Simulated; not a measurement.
**What do other settings change for glassy 79SiO2-7BaO-7CaO-7Na2O (mol %) (166 atoms)?**

Density of this cell: 2.72 g/cm³. The cell holds 166 atoms: 46 Si, 4 Ba, 4 Ca, 8 Na and 104 O. Its edges and angles: a = 13.295 Å, b = 13.295 Å, c = 13.295 Å, α = 90.0°, β = 90.0°, γ = 90.0°. 166 atoms (46 Si, 4 Ba, 4 Ca, 8 Na, 104 O) placed at random at 2.6 g/cm³, melted at 4000 K for 10 ps at fixed volume with the Morse and Coulomb pair potential with partial charges (Pedone, Malavasi, Menziani, Cormack and Segre, J. Phys. Chem. B 110, 11780 (2006)). Quenched from 4000 K to 300 K at 50 K/ps and fixed volume, held 10 ps at zero pressure.

Geometry: as in the input.

Reference run: Kohn-Sham DFT, PBE, PAW (set soft_2), plane waves, cutoff 420 eV, Γ point, fixed occupations.

```
r.m.s. force component                           : 1.329 eV/Å
pressure                                         : 5.879 GPa
gap (highest filled to lowest empty level) : 3.188 eV
SCF cycles                                       : 9
time                                             : 43 s on 4 threads of Intel Xeon Platinum 8488C (Sapphire Rapids), shared host
```

Variants, in no order:
A. functional BLYP
B. cutoff 350 eV
C. cutoff 250 eV

**Question.** Rank the variants by how far their forces lie from the reference's, least first.

B, A, C.

```tsv
variant	Δ force, r.m.s. (meV/Å)	share of r.m.s. force (%)
B. cutoff 350 eV	7.31	0.550
A. functional BLYP	32.6	2.45
C. cutoff 250 eV	134	10.1
```

[Logs are printed without paths, hosts, clocks, repeated set-up lines and the standing remarks that a program may print on its own settings, such as how far it seeks lower states.]

[Hosts, paths, dates, database ids (printed as entryN), source tags and the programs' standing remarks are cut or masked in the printed files.]
